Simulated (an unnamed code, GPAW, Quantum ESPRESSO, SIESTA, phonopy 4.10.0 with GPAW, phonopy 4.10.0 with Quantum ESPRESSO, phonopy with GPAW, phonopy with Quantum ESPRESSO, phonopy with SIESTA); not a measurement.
# TiH2 (I4/mmm): zone-centre modes from displaced atoms

Is this structure of TiH2 (I4/mmm) stable at the zone centre, and do the programs agree?

Method: DFT LDA, scalar-relativistic, plane waves, JTH PAW pseudopotentials (first level), in Quantum ESPRESSO 7.5.

## (1) The structure

Symmetry: I4/mmm, No. 139, tetragonal system. The conventional cell has a = 3.193 Å, b = 3.193 Å, c = 4.267 Å, α = 90.00°, β = 90.00°, γ = 90.00°. Ti has 8 H at 1.92 Å nearest. Nearest to H lie 4 Ti at 1.92 Å. Farther neighbours are not listed.

## (2) A first look

A cheap run with smearing and empty bands tells whether the crystal has a gap, which sets the smearing width and the k meshes later on.

This step: DFT LDA, scalar-relativistic, plane waves, PAW; PAW set soft_1 (unnamed code).

input.yaml reads:

```yaml
crystal:
  lattice:
    - [-1.5965, 1.5965, 2.1335]
    - [1.5965, -1.5965, 2.1335]
    - [1.5965, 1.5965, -2.1335]
  atoms:
    - { symbol: Ti, position: [0.0, 0.0, 0.0] }
    - { symbol: H, position: [0.75, 0.25, 0.5] }
    - { symbol: H, position: [0.25, 0.75, 0.5] }
kpoints:
  mp_grid: { grid: [8, 8, 8] }
hamiltonian:
  xc: lda
  pseudopotentials: { kind: paw, paw: { folder: soft_1 }, xc_functional: pbe }
scf:
  occupations: { method: gaussian, width: 0.1 }
output:
  forces: true
  stress: true
  eigenvalues: true
```

Command:

```bash
$ dft run input.yaml --threads 4 --pin off --max-ram 9216MiB --backend cpu --events-out ev --progress --plain --runs-dir out
```

Numbers of over 12 decimals in the logs are rounded to 6 here.

What it wrote:

```text
Engine: dft, aarch64-unknown-linux-gnu
Pseudopotentials: kind: paw
Pseudopotential: Ti, paw, valence charge 12, recommended cutoff 420 eV (normal), soft_1/Ti.paw
Pseudopotential: H, paw, valence charge 1, recommended cutoff 420 eV (normal), soft_1/H.paw
Functional definition: SPW92
  exchange = slater_x
  correlation = pw_c
Crystal: 3 atoms, lattice volume = 21.752 Å³
Basis set: ecut = 420 eV, 427 PW (Γ)
Bands: 11, of which v1, the nominal top of the filled ones, is band 7 counted from 1 (6 counted from 0)
Symmetry: 16 space group operations
Space group: I4/mmm (ITA 139), of the structure as read, at distance tolerance 2.8e-5 Å
k-points: 59 of 512
Non-local potential: Ti, projectors of the file, l = 0: 3, l = 1: 2, l = 2: 3, l = 3: 1
Non-local potential: H, projectors of the file, l = 0: 2, l = 1: 1
PAW form: soft (Blöchl's): semilocal exchange-correlation on the pseudo side does not see the compensation charge
[...]
E_core_change = 0.325951  (= ΣΔE_core)
  E_smearing   = -0.007681  (= −TS)
  E_closure    = 0.000000  (closes the sum)
  Σ components = -2483.349013   (vs F -2483.349013, Δ=0.00e0)
--- Forces (eV/Å), atoms counted from 1 ---
  atom   1  Ti    -0.00000000     0.00000000     0.00000000
  atom   2  H      0.00000000    -0.00000000     0.00000000
  atom   3  H      0.00000000    -0.00000000     0.00000000
  max |Σ_I F_I| component: 6.51e-19 eV/Å
--- Stress (GPa, compression-positive) ---
       -8.966014       0.000000      -0.000000
        0.000000      -8.966014       0.000000
       -0.000000       0.000000      -8.968059
  P = ⅓ Tr σ = -8.9667 GPa (-89.667 kbar)
--- Band table (eV; the first three rows and the last of 59) ---
  k-point 0: bands = [... 3 lower, -21.4372, 1.1619, 11.1865, 11.1865, 11.4463, 12.3883, 12.8333, 13.2241]
  k-point 1: bands = [... 3 lower, -21.4584, 1.6551, 9.2783, 11.4659, 11.6595, 12.4751, 13.2496, 14.6081]
  k-point 2: bands = [... 3 lower, -21.5087, 3.0244, 7.4474, 11.2750, 12.2673, 12.2882, 13.5101, 17.1497]
  k-point 58: bands = [... 3 lower, -21.6145, 5.4017, 7.0410, 8.6271, 13.9350, 13.9635, 13.9635, 18.6563]
[key lines of the parts left out:]
SCF converged after 7 iterations
Free energy (F): -2483.349013 eV
Fermi energy:    11.534643 eV
```

Wall time 0.5 s (4 threads of Arm Neoverse V1, shared host); peak memory 0.27 GiB.

Numbers from this step:

| Property | Result |
| --- | --- |
| pressure | -8.967 GPa |
| volume per atom | 7.251 Å³ |
| gap on the k-mesh | 0 eV |

No gap opens on this mesh, so smearing is kept; the start stands at -9.0 GPa.

## (3) Relaxing the cell, Quantum ESPRESSO LDA

A level has its own equilibrium cell, which is sought here; levels that aren't relaxed below take the first one's cell. Plane waves with JTH PAW potentials: the basis doesn't move with the atoms and converges with the cutoff.

This step: DFT LDA, scalar-relativistic, plane waves, JTH PAW pseudopotentials (Quantum ESPRESSO 7.5).

relax.py reads:

```python
import os
import numpy as np
from ase.io import read, write
from ase.calculators.espresso import Espresso, EspressoProfile
from ase.constraints import FixSymmetry
from ase.optimize import BFGS
from ase.filters import FrechetCellFilter

def calculator(label):
    return Espresso(profile=EspressoProfile(command='mpirun -n 4 pw.x -nk 4', pseudo_dir=os.path.abspath('pseudo')), directory=label,
                    pseudopotentials={'Ti': 'Ti.upf', 'H': 'H.upf'}, kpts=(18, 18, 18),
                    input_data=dict(ecutwfc=54.0, ecutrho=270.0, occupations='smearing', smearing='fd', degauss=0.00735, conv_thr=1e-10,
                                    mixing_beta=0.7, electron_maxstep=200, tprnfor=True, tstress=True, disk_io='none'))

atoms = read('POSCAR')
atoms.set_constraint(FixSymmetry(atoms, symprec=1e-3))
atoms.calc = calculator('relax')
opt = BFGS(FrechetCellFilter(atoms), trajectory='relax.traj')
if not opt.run(fmax=0.002, steps=80):
    raise RuntimeError('relaxation not converged')
print('cell', atoms.cell.cellpar().round(4), 'volume per atom', round(atoms.get_volume() / len(atoms), 4))
```

POSCAR reads:

```
Ti H 
 1.0000000000000000
    -1.5965000000000000    1.5965000000000000    2.1335000000000002
     1.5965000000000000   -1.5965000000000000    2.1335000000000002
     1.5965000000000000    1.5965000000000000   -2.1335000000000002
 Ti  H  
   1   2
Direct
  0.0000000000000000 -0.0000000000000000  0.0000000000000000
  0.7500000000000000  0.2499999999999999  0.5000000000000000
  0.2500000000000000  0.7500000000000000  0.5000000000000000
```

Command:

```bash
$ python relax.py
```

What it wrote:

```text
[banners, grids, parts of the stress and lines that vanish by symmetry left out]
[clock times left out]
Step          Energy          fmax
BFGS:    0    -2482.092553        0.394747
BFGS:    1    -2482.098366        0.360442
BFGS:    2    -2482.125634        0.028969
BFGS:    3    -2482.125772        0.008145
[...]
BFGS:   10    -2482.126065        0.002313
BFGS:   11    -2482.126073        0.000799
cell [  3.0624   3.0624   3.0624 119.2016 119.2016  91.3885] volume per atom 6.8489
```

Hardware: 4 MPI ranks.

Step by step:

```
step  energy less that of the first step (eV)  volume (Å³)
   1                                   0.0000        21.75
   2                                  -0.0058        21.63
   3                                  -0.0331        20.45
   4                                  -0.0332        20.52
   5                                  -0.0332        20.52
   6                                  -0.0332        20.51
   7                                  -0.0332        20.50
   8                                  -0.0333        20.48
   9                                  -0.0334        20.49
  10                                  -0.0335        20.51
  11                                  -0.0335        20.54
  12                                  -0.0335        20.55
```

```
conventional cell, symmetrised  before  after  change
                         a (Å)   3.193  3.099  -2.9 %
                         b (Å)   3.193  3.099  -2.9 %
                         c (Å)   4.267  4.278  +0.3 %
              volume (Å³/atom)    7.25   6.85  -5.5 %
```

The relaxed structure:

```
CELL_PARAMETERS angstrom
-1.54964 1.54964 2.13905
1.54964 -1.54964 2.13905
1.54964 1.54964 -2.13905
ATOMIC_POSITIONS crystal
Ti 0.00000 0.00000 0.00000
H 0.75000 0.25000 0.50000
H 0.25000 0.75000 0.50000
```

Numbers from this step:

```
volume per atom : 6.849 Å³
```

The cutoff is raised for this step, since the stress converges more slowly than the forces and a low one would shrink the cell.

## (4) Displaced cells, Quantum ESPRESSO LDA (own cell)

At the zone centre all cells move alike, so single atoms of the unit cell are moved, by 0.03 Å along the few directions that symmetry leaves unlike.

forces.py reads:

```python
import os
import numpy as np
from ase.io import read, write
from ase.calculators.espresso import Espresso, EspressoProfile
from glob import glob

def calculator(label):
    return Espresso(profile=EspressoProfile(command='mpirun -n 4 pw.x -nk 4', pseudo_dir=os.path.abspath('pseudo')), directory=label,
                    pseudopotentials={'Ti': 'Ti.upf', 'H': 'H.upf'}, kpts=(18, 18, 18),
                    input_data=dict(ecutwfc=40.0, ecutrho=200.0, occupations='smearing', smearing='fd', degauss=0.00735, conv_thr=1e-10,
                                    mixing_beta=0.7, electron_maxstep=200, tprnfor=True, tstress=False, disk_io='none'))

forces = []
for name in sorted(glob('POSCAR-*')):
    atoms = read(name, format='vasp')
    atoms.calc = calculator(name.replace('POSCAR', 'disp'))
    forces.append(atoms.get_forces())
    print(name, 'energy', round(atoms.get_potential_energy(), 6), 'eV  largest force', round(float(abs(forces[-1]).max()), 5), 'eV/A', flush=True)
np.save('forces.npy', np.array(forces))
```

POSCAR reads:

```
Ti H 
 1.0000000000000000
    -1.5496439999999998    1.5496439999999987    2.1390513999999987
     1.5496439999999991   -1.5496440000000002    2.1390513999999992
     1.5496439999999991    1.5496439999999998   -2.1390514000000000
 Ti  H  
   1   2
Direct
  0.0000000000000000 -0.0000000000000000  0.0000000000000000
  0.7500000000000000  0.2500000000000000  0.5000000000000000
  0.2499999999999999  0.7500000000000001  0.5000000000000000
```

displace.py reads:

```python
import phonopy
from phonopy.interface.calculator import read_crystal_structure, write_supercells_with_displacements

cell, info = read_crystal_structure('POSCAR', interface_mode='vasp')
ph = phonopy.Phonopy(cell, supercell_matrix=[1, 1, 1], primitive_matrix='P')
ph.generate_displacements(distance=0.03)
write_supercells_with_displacements('vasp', ph.supercell, ph.supercells_with_displacements)
ph.save('phonopy_disp.yaml')
print(len(ph.supercells_with_displacements), 'displaced supercells of', len(ph.supercell), 'atoms')
```

Command:

```bash
$ python displace.py
$ python forces.py
```

What it wrote:

```text
POSCAR-001 energy -2482.113866 eV  largest force 0.21399 eV/A
POSCAR-002 energy -2482.115771 eV  largest force 0.12417 eV/A
```

The largest force components lie between 0.12 and 0.21 eV/Å. The forces are taken at 40 Ry, well under the cutoff of the relaxation, so they carry a larger basis error.

## (5) Force constants by phonopy, Quantum ESPRESSO LDA (own cell)

Forces over shifts give the constants, symmetry fills in the rest, and the drift of the forces is removed so that the acoustic modes vanish at Γ.

phonons.py reads:

```python
import numpy as np
import phonopy

ph = phonopy.load('phonopy_disp.yaml', produce_fc=False, is_nac=False)
f = np.load('forces.npy')
ph.forces = f - f.mean(axis=1, keepdims=True)
ph.produce_force_constants()
ph.symmetrize_force_constants()
ph.run_qpoints([[0, 0, 0]])
print('THz', np.round(ph.qpoints.frequencies[0], 3))
ph.set_irreps([0, 0, 0], degeneracy_tolerance=0.05)
ph.show_irreps()
```

Command:

```bash
$ python phonons.py
```

What it wrote:

```text
THz [-0.    -0.     0.    35.51  35.51  35.911 39.938 39.938 40.465]

-------------------------------
  Irreducible representations
-------------------------------
q-point: [0. 0. 0.]
Point group: 4/mmm
Point group at q-point: 4/mmm

Original rotation matrices:

     1         2         3         4         5         6
 --------  --------  --------  --------  --------  --------
  1  0  0  -1  0  0   0  1  0   0 -1  0   0  1 -1   0 -1  1
  0  1  0   0 -1  0   0  1 -1   0 -1  1   1  0 -1  -1  0  1
  0  0  1   0  0 -1  -1  1  0   1 -1  0   0  0 -1   0  0  1

     7         8         9        10        11        12
 --------  --------  --------  --------  --------  --------
  1  0 -1  -1  0  1  -1  0  0   1  0  0   0 -1  0   0  1  0
  1  0  0  -1  0  0  -1  0  1   1  0 -1  -1  0  0   1  0  0
  1 -1  0  -1  1  0  -1  1  0   1 -1  0   0  0 -1   0  0  1

    13        14        15        16
 --------  --------  --------  --------
  0 -1  1   0  1 -1  -1  0  1   1  0 -1
  0 -1  0   0  1  0   0 -1  1   0  1 -1
  1 -1  0  -1  1  0   0  0  1   0  0 -1

Transformation matrix:

-0.500  0.500  0.500
 0.500 -0.500  0.500
 0.500  0.500 -0.500

Rotation matrices after transformation matrix:

     E         i        C4        S4        C2        sgh
 --------  --------  --------  --------  --------  --------
  1  0  0  -1  0  0   0 -1  0   0  1  0  -1  0  0   1  0  0
  0  1  0   0 -1  0   1  0  0  -1  0  0   0 -1  0   0  1  0
  0  0  1   0  0 -1   0  0  1   0  0 -1   0  0  1   0  0 -1

    C4        S4        C2'       sgv      C2''       sgd
 --------  --------  --------  --------  --------  --------
  0  1  0   0 -1  0   1  0  0  -1  0  0   0 -1  0   0  1  0
 -1  0  0   1  0  0   0 -1  0   0  1  0  -1  0  0   1  0  0
  0  0  1   0  0 -1   0  0 -1   0  0  1   0  0 -1   0  0  1

    C2'       sgv      C2''       sgd
 --------  --------  --------  --------
 -1  0  0   1  0  0   0  1  0   0 -1  0
  0  1  0   0 -1  0   1  0  0  -1  0  0
  0  0 -1   0  0  1   0  0 -1   0  0  1

Character table:

  1 (  -0.000): Not found. Try adjusting tolerance value in IRREPS.
    ( 3,   0.0) ( 3, 180.0) ( 1,   0.0) ( 1, 180.0) ( 1, 180.0) ( 1,   0.0)
    ( 1,   0.0) ( 1, 180.0) ( 1, 180.0) ( 1,   0.0) ( 1, 180.0) ( 1,   0.0)
    ( 1, 180.0) ( 1,   0.0) ( 1, 180.0) ( 1,   0.0)

  4 (  35.510): Eu
    ( 2,   0.0) ( 2, 180.0) ( 0,   0.0) ( 0,   0.0) ( 2, 180.0) ( 2,   0.0)
    ( 0,   0.0) ( 0,   0.0) ( 0,   0.0) ( 0,   0.0) ( 0,   0.0) ( 0,   0.0)
    ( 0,   0.0) ( 0,   0.0) ( 0,   0.0) ( 0,   0.0)

  6 (  35.911): A2u
    ( 1,   0.0) ( 1, 180.0) ( 1,   0.0) ( 1, 180.0) ( 1,   0.0) ( 1, 180.0)
    ( 1,   0.0) ( 1, 180.0) ( 1, 180.0) ( 1,   0.0) ( 1, 180.0) ( 1,   0.0)
    ( 1, 180.0) ( 1,   0.0) ( 1, 180.0) ( 1,   0.0)

  7 (  39.938): Eg
    ( 2,   0.0) ( 2,   0.0) ( 0,   0.0) ( 0,   0.0) ( 2, 180.0) ( 2, 180.0)
    ( 0,   0.0) ( 0,   0.0) ( 0,   0.0) ( 0,   0.0) ( 0,   0.0) ( 0,   0.0)
    ( 0,   0.0) ( 0,   0.0) ( 0,   0.0) ( 0,   0.0)

  9 (  40.465): B1g
    ( 1,   0.0) ( 1,   0.0) ( 1, 180.0) ( 1, 180.0) ( 1,   0.0) ( 1,   0.0)
    ( 1, 180.0) ( 1, 180.0) ( 1,   0.0) ( 1,   0.0) ( 1, 180.0) ( 1, 180.0)
    ( 1,   0.0) ( 1,   0.0) ( 1, 180.0) ( 1, 180.0)
```

Worked out from the results:

* highest optical zone-centre mode (no LO-TO term): 1350 cm⁻¹
* lowest optical zone-centre mode: 1184 cm⁻¹

No LO-TO term; unit eigenvectors of the mass-weighted matrix. The modes at Γ (shares of kinetic energy by element, %):

```
mode  frequency (cm⁻¹)  Ti %  H %
   1               0.0    96    4
   2               0.0    96    4
   3               0.0    96    4
   4            1184.5     4   96
   5            1184.5     4   96
   6            1197.8     4   96
   7            1332.2     0  100
   8            1332.2     0  100
   9            1349.8     0  100
```

Displacements in mode 5 (1184.5 cm⁻¹), the largest set to 1:
```
Ti1  0.00 -0.04  0.00
H2   0.00  1.00  0.00
H3   0.00  1.00  0.00
```

Displacements in mode 9 (1349.8 cm⁻¹), the largest set to 1:
```
Ti1  0.00  0.00  0.00
H2   0.00  0.00 -1.00
H3   0.00  0.00  1.00
```

The lowest optical mode at Γ lies at 1184 cm⁻¹.

## (6) Displaced cells, GPAW LDA

Plane waves don't move with the atoms and converge with the cutoff; the PAW setups add fixed atomic parts.

This step: DFT LDA, scalar-relativistic, plane waves, GPAW PAW setups (GPAW 26.7.0).

forces.py reads:

```python
import os
import numpy as np
from ase.io import read, write
from gpaw import GPAW, PW, FermiDirac
from glob import glob
from ase.parallel import parprint, world

def calculator(label):
    return GPAW(mode=PW(650), xc='LDA', kpts={'size': (18, 18, 18), 'gamma': True}, occupations=FermiDirac(0.1),
                convergence={'forces': 1e-4, 'density': 1e-7}, maxiter=200, txt=label + '.txt')

forces = []
for name in sorted(glob('POSCAR-*')):
    atoms = read(name, format='vasp')
    atoms.calc = calculator(name.replace('POSCAR', 'disp'))
    forces.append(atoms.get_forces())
    parprint(name, 'energy', round(atoms.get_potential_energy(), 6), 'eV  largest force', round(float(abs(forces[-1]).max()), 5), 'eV/A', flush=True)
if world.rank == 0:
    np.save('forces.npy', np.array(forces))
```

POSCAR is that of step 4.

displace.py is that of step 4.

Command:

```bash
$ python displace.py
$ mpirun -n 4 gpaw python forces.py
```

What it wrote:

```text
POSCAR-001 energy -16.2712 eV  largest force 0.21354 eV/A
POSCAR-002 energy -16.273108 eV  largest force 0.12409 eV/A
```

Numbers from this step:

| Item | Value |
| --- | --- |
| net force left over, by displaced cell | 0, 0 eV/Å |

The largest force components lie between 0.12 and 0.21 eV/Å.

## (7) From forces to phonons, GPAW LDA

phonons.py is that of step 5.

Command:

```bash
$ python phonons.py
```

What it wrote:

```text
THz [-0.    -0.    -0.    35.478 35.478 35.875 39.957 39.957 40.468]

-------------------------------
  Irreducible representations
-------------------------------
q-point: [0. 0. 0.]
Point group: 4/mmm
Point group at q-point: 4/mmm

Original rotation matrices:

     1         2         3         4         5         6
 --------  --------  --------  --------  --------  --------
  1  0  0  -1  0  0   0  1  0   0 -1  0   0  1 -1   0 -1  1
  0  1  0   0 -1  0   0  1 -1   0 -1  1   1  0 -1  -1  0  1
  0  0  1   0  0 -1  -1  1  0   1 -1  0   0  0 -1   0  0  1

     7         8         9        10        11        12
 --------  --------  --------  --------  --------  --------
  1  0 -1  -1  0  1  -1  0  0   1  0  0   0 -1  0   0  1  0
  1  0  0  -1  0  0  -1  0  1   1  0 -1  -1  0  0   1  0  0
  1 -1  0  -1  1  0  -1  1  0   1 -1  0   0  0 -1   0  0  1

    13        14        15        16
 --------  --------  --------  --------
  0 -1  1   0  1 -1  -1  0  1   1  0 -1
  0 -1  0   0  1  0   0 -1  1   0  1 -1
  1 -1  0  -1  1  0   0  0  1   0  0 -1

Transformation matrix:

-0.500  0.500  0.500
 0.500 -0.500  0.500
 0.500  0.500 -0.500

Rotation matrices after transformation matrix:

     E         i        C4        S4        C2        sgh
 --------  --------  --------  --------  --------  --------
  1  0  0  -1  0  0   0 -1  0   0  1  0  -1  0  0   1  0  0
  0  1  0   0 -1  0   1  0  0  -1  0  0   0 -1  0   0  1  0
  0  0  1   0  0 -1   0  0  1   0  0 -1   0  0  1   0  0 -1

    C4        S4        C2'       sgv      C2''       sgd
 --------  --------  --------  --------  --------  --------
  0  1  0   0 -1  0   1  0  0  -1  0  0   0 -1  0   0  1  0
 -1  0  0   1  0  0   0 -1  0   0  1  0  -1  0  0   1  0  0
  0  0  1   0  0 -1   0  0 -1   0  0  1   0  0 -1   0  0  1

    C2'       sgv      C2''       sgd
 --------  --------  --------  --------
 -1  0  0   1  0  0   0  1  0   0 -1  0
  0  1  0   0 -1  0   1  0  0  -1  0  0
  0  0 -1   0  0  1   0  0 -1   0  0  1

Character table:

  1 (  -0.000): Not found. Try adjusting tolerance value in IRREPS.
    ( 3,   0.0) ( 3, 180.0) ( 1,   0.0) ( 1, 180.0) ( 1, 180.0) ( 1,   0.0)
    ( 1,   0.0) ( 1, 180.0) ( 1, 180.0) ( 1,   0.0) ( 1, 180.0) ( 1,   0.0)
    ( 1, 180.0) ( 1,   0.0) ( 1, 180.0) ( 1,   0.0)

  4 (  35.478): Eu
    ( 2,   0.0) ( 2, 180.0) ( 0,   0.0) ( 0,   0.0) ( 2, 180.0) ( 2,   0.0)
    ( 0,   0.0) ( 0,   0.0) ( 0,   0.0) ( 0,   0.0) ( 0,   0.0) ( 0,   0.0)
    ( 0,   0.0) ( 0,   0.0) ( 0,   0.0) ( 0,   0.0)

  6 (  35.875): A2u
    ( 1,   0.0) ( 1, 180.0) ( 1,   0.0) ( 1, 180.0) ( 1,   0.0) ( 1, 180.0)
    ( 1,   0.0) ( 1, 180.0) ( 1, 180.0) ( 1,   0.0) ( 1, 180.0) ( 1,   0.0)
    ( 1, 180.0) ( 1,   0.0) ( 1, 180.0) ( 1,   0.0)

  7 (  39.957): Eg
    ( 2,   0.0) ( 2,   0.0) ( 0,   0.0) ( 0,   0.0) ( 2, 180.0) ( 2, 180.0)
    ( 0,   0.0) ( 0,   0.0) ( 0,   0.0) ( 0,   0.0) ( 0,   0.0) ( 0,   0.0)
    ( 0,   0.0) ( 0,   0.0) ( 0,   0.0) ( 0,   0.0)

  9 (  40.468): B1g
    ( 1,   0.0) ( 1,   0.0) ( 1, 180.0) ( 1, 180.0) ( 1,   0.0) ( 1,   0.0)
    ( 1, 180.0) ( 1, 180.0) ( 1,   0.0) ( 1,   0.0) ( 1, 180.0) ( 1, 180.0)
    ( 1,   0.0) ( 1,   0.0) ( 1, 180.0) ( 1, 180.0)
```

Worked out from the results:

```
lowest optical zone-centre mode : 1183 cm⁻¹
```

No LO-TO term; unit eigenvectors of the mass-weighted matrix. Modes at Γ, with each element's share of the kinetic energy:

```
mode  frequency (cm⁻¹)  Ti %  H %
   1               0.0    96    4
   2               0.0    96    4
   3               0.0    96    4
   4            1183.4     4   96
   5            1183.4     4   96
   6            1196.7     4   96
   7            1332.8     0  100
   8            1332.8     0  100
   9            1349.9     0  100
```

The highest optical mode goes from 1349.8 cm⁻¹ in the first level to 1349.9 cm⁻¹ in the same cell.

(Continued in part 2 of 2.)

[Host names and launcher messages were left out of these logs when they were recorded.]

[Logs are printed without paths, hosts, clocks, repeated set-up lines and the standing remarks that a program may print on its own settings, such as how far it seeks lower states.]

[Hosts, paths, dates, database ids (printed as entryN), source tags and the programs' standing remarks are cut or masked in the printed files.]
